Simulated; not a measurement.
# Bands by layer and vacuum level of monolayer T-CdI2, part 3 of 3

Wanted: the bands by layer, the work function or ionisation potential, and valence spectra of monolayer T-CdI2.

DFT, PBEsol, plane-wave PAW, default files, scalar-relativistic (the session's first sound run).

So far, gap on the k-mesh (eV): step 2 (relaxation) 2.51; step 3 (layer-resolved bands, DOS and potential) 2.51.

## (4) With spin–orbit coupling (continued)

Level of this step: DFT, PBEsol, plane-wave PAW, default files, with spin-orbit coupling.

Electronic bands along the path, in eV, zero at the valence-band maximum; v1 is the highest filled band, c1 the lowest empty one:

```tsv
point	v4	v3	v2	v1	c1	c2
K	-0.95	-0.95	-0.78	-0.78	2.88	2.88
halfway	-0.85	-0.85	-0.50	-0.50	3.11	3.11
Γ	-0.29	-0.29	0.00	0.00	2.60	2.60
halfway	-0.93	-0.93	-0.27	-0.27	2.97	2.97
M	-1.03	-1.03	-0.30	-0.30	2.18	2.18
halfway	-1.02	-1.02	-0.58	-0.58	2.64	2.64
K	-0.95	-0.95	-0.78	-0.78	2.88	2.88
```

The two runs compared:

```tsv
quantity	this run	base run	difference
ionisation potential, upper face (eV)	5.9882	6.3453	-0.357
upper vacuum level less the lowest empty level (Kohn–Sham affinity) (eV)	3.8065	3.8394	-0.0329
gap on the k-mesh (eV)	2.1817	2.5059	-0.324
```

The two runs differ clearly in the gap on the k-mesh: 2.18 eV against 2.51 eV.

## (5) Other settings

This step: DFT, PBEsol, plane-wave PAW, default files, with spin-orbit coupling; changed: hamiltonian.pseudopotentials = {"kind": "paw_fr"}, magnetization = {"noncollinear": true, "spin_orbit": true}, scf.convergence.dr2_threshold = 1e-05, scf.algorithm = "density_mixing".

Other settings are tried.

File input.yaml:

```yaml
crystal:
  lattice:
    - [4.2440000002, 0.0, 0.0]
    - [-2.1220000001, 3.6754118138, 0.0]
    - [0.0, 0.0, 18.4185256]
  atoms:
    - { symbol: I, position: [0.3333333333, 0.6666666667, 0.5913984193] }
    - { symbol: Cd, position: [0.0, 0.0, 0.5] }
    - { symbol: I, position: [0.6666666667, 0.3333333333, 0.4086015807] }
kpoints:
  mp_grid: { grid: [6, 6, 1] }
scf:
  occupations: { method: fermi_dirac, width: 0.02 }
  n_extra_bands: 8
  convergence: { dr2_threshold: 1.0e-05 }
  algorithm: density_mixing
hamiltonian:
  xc: pbesol
  pseudopotentials: { kind: paw_fr }
output:
  forces: true
  write_potential: true
  volumetric_format: []
  dos:
    projected: true
    de: 0.05
    e_range: [-30, 12]
    method: { smearing: { sigma: 0.12, scheme: gaussian } }
magnetization:
  noncollinear: true
  spin_orbit: true
```

On the command line:

```
$ dft run input.yaml --threads 4 --pin off --max-ram 10240MiB --backend cpu --events-out ev --progress --plain --runs-dir out
```

Numbers of over 12 decimals in the logs are rounded to 6 here.

Log:

```text
Warning: scf.convergence.dr2_threshold = 1e-5 eV is looser than this run's default, which is 1e-7 eV or tighter. The error in the forces grows as the threshold's square root, so leave the key out unless less accurate forces are enough
[...]
Crystal: 3 atoms, lattice volume = 287.300 Å³
Basis set: ecut = 420 eV, 5563 PW (Γ), exchange–correlation on 60×60×250 points (8 copies of the dense FFT grid, shifted against one another)
Bands: 62, of which v1, the nominal top of the filled ones, is band 54 counted from 1 (53 counted from 0)
Symmetry: 12 space group operations + 12 with time reversal
[...]
k-points: 7 of 36
Projection manifold: j_resolved (fully-relativistic pseudo-atomic orbitals)
[...]
SCF iter   6: F=-23058.889862 eV  HF=-23058.889862 eV  |F-HF|=1.36e-7  |Δ(HF+E_count)|=   8.68e-6  Δρ=2.07e-5  dr2=1.24e-6  dr2_m=0.00e0 (ungated)  ethr=1.85e-8  |M|=0.00e0 ∫|m|=0.00e0 μB  |m|>n=0.0e0 m-floor=0.0e0 τ_xc=0.0e0  ⟨swp⟩=22.1  Hψ=2247  notcnv=0
SCF 1 converged in 6 iterations: F = -23058.889862 eV  dr2 = 1.24e-6
[...]
WARN: The input density's exchange-correlation potential varies sharply where the density is thin. Do not read a vacuum level from v_tot or v_xc, or from such a field of the output density. On a cell that repeats whose density bears no net charge and no dipole along the vacuum's axis use v_es (v_loc + v_h of the components); under efield.dipole_correction with no amplitude use v_es + v_field, which holds any external [...]
SCF converged after 6 iterations
Magnetization: |M| = 0.0000 μB,  M = (+0.0000, +0.0000, +0.0000) μB
Absolute magnetization: 0.0000 μB (∫|m|)
  site 0: m = (+0.0000, +0.0000, +0.0000) μB, |m| = 0.0000 μB  (R = 1.23 Å)
  site 1: m = (+0.0000, +0.0000, +0.0000) μB, |m| = 0.0000 μB  (R = 1.23 Å)
  site 2: m = (+0.0000, +0.0000, +0.0000) μB, |m| = 0.0000 μB  (R = 1.23 Å)
Free energy (F): -23058.889862 eV
[...]
Internal energy: -23058.889862 eV  (E = F + TS)
E sigma→0 (E₀):  -23058.889862 eV
Fermi energy:    -0.295312 eV
[...]
--- Forces (eV/Å), atoms counted from 1 ---
  atom   1  I      0.00000000     0.00000000     0.05667121
  atom   2  Cd     0.00000000     0.00000000     0.00000000
  atom   3  I      0.00000000    -0.00000000    -0.05667121
  max |Σ_I F_I| component: 1.39e-17 eV/Å
--- Band table (eV; the first three rows and the last of 7) ---
  k-point 0: bands = [... 50 lower, -1.6671, -1.6671, -1.3751, -1.3751, 1.2291, 1.2291, 2.6730, 2.6730, ... 4 higher]
  k-point 1: bands = [... 50 lower, -2.0874, -2.0874, -1.6102, -1.6102, 1.7321, 1.7321, 3.3390, 3.3390, ... 4 higher]
  k-point 2: bands = [... 50 lower, -2.3447, -2.3447, -1.6624, -1.6624, 1.2160, 1.2160, 3.4526, 3.4526, ... 4 higher]
  k-point 6: bands = [... 50 lower, -2.3295, -2.3295, -2.1586, -2.1586, 1.5070, 1.5070, 4.4705, 4.4705, ... 4 higher]
```

Wall time 5.3 s (4 threads of Intel Xeon Platinum 8488C (Sapphire Rapids), shared host); peak memory 1.3 GiB.

Residual by cycle:

cycle, log10 residual and a bar from the least value:
```
        1        0.0 ##############################
        2       -0.6 ###########################
        3       -1.8 #####################
        4       -3.1 ##############
        5       -4.2 #########
        6       -5.9
```

The run finished with changed settings (hamiltonian.pseudopotentials = {"kind": "paw_fr"}, magnetization, scf.convergence.dr2_threshold = 1e-05 and scf.algorithm = "density_mixing"); it serves as a test.

The two runs compared:

```tsv
quantity	this run	sound run	difference
Fermi energy (eV)	-0.29531	-0.46577	0.170
gap on the k-mesh (eV)	2.1815	2.5059	-0.324
share of occupied states in no projected shell (of the occupied states in the window)	0.0097	0.0096	1.0e-4
ionisation potential, upper face (eV)	5.9897	6.3453	-0.356
upper vacuum level less the lowest empty level (Kohn–Sham affinity) (eV)	3.8082	3.8394	-0.0312
ionisation potential, lower face (eV)	5.9897	6.3453	-0.356
```

One result that differs is the gap on the k-mesh, 2.18 eV against 2.51 eV.

## (6) What came out

| Quantity | Value |
| --- | --- |
| ionisation potential | 6.35 eV |
| electron affinity (Kohn–Sham) | 3.84 eV |

In words: The valence top of monolayer T-CdI2 lies 6.35 eV below the vacuum and the lowest empty level 3.84 eV without spin–orbit coupling (5.99 and 3.81 eV with it). The gap on the path is indirect, from a point between Γ and M to M; with spin–orbit coupling it is indirect, from Γ to M, 2.18 eV. At 21.2 eV the valence spectrum has its highest listed peaks within 9.95 eV at 0.5 eV (I 5p), 1.5 eV (I 5p), 2.6 eV (I 5p) and 7.3 eV (Cd 4d). At 1486.7 eV the valence spectrum has its highest listed peak within 13 eV at 7.3 eV (Cd 4d). The shell named is the one with most of the intensity, cross sections included, not always the one with most states there. In the main run, from 1486.7 eV towards hard X-rays the I 5s share grows by 15 points, as its cross section falls more slowly with photon energy than those of the shells it gains on. With spin-orbit coupling on, the ionisation potential moves from 6.35 to 5.99 eV. The in-plane lattice is the parent's, not this functional's own, and band edges are sensitive to such strain. Semilocal functionals put filled localised shells such as Cd 4d too near the top of the filled states. The affinity uses the Kohn–Sham gap, which is too small, so the true affinity is lower and the true ionisation potential usually higher.

[Logs are printed without paths, hosts, clocks, repeated set-up lines and the standing remarks that a program may print on its own settings, such as how far it seeks lower states.]

[Hosts, paths, dates, database ids (printed as entryN), source tags and the programs' standing remarks are cut or masked in the printed files.]

[Maps of the electrostatic potential energy from the program leave out the sawtooth potential of an applied field or a dipole correction, so their vacuum need not be flat; work functions include it.]
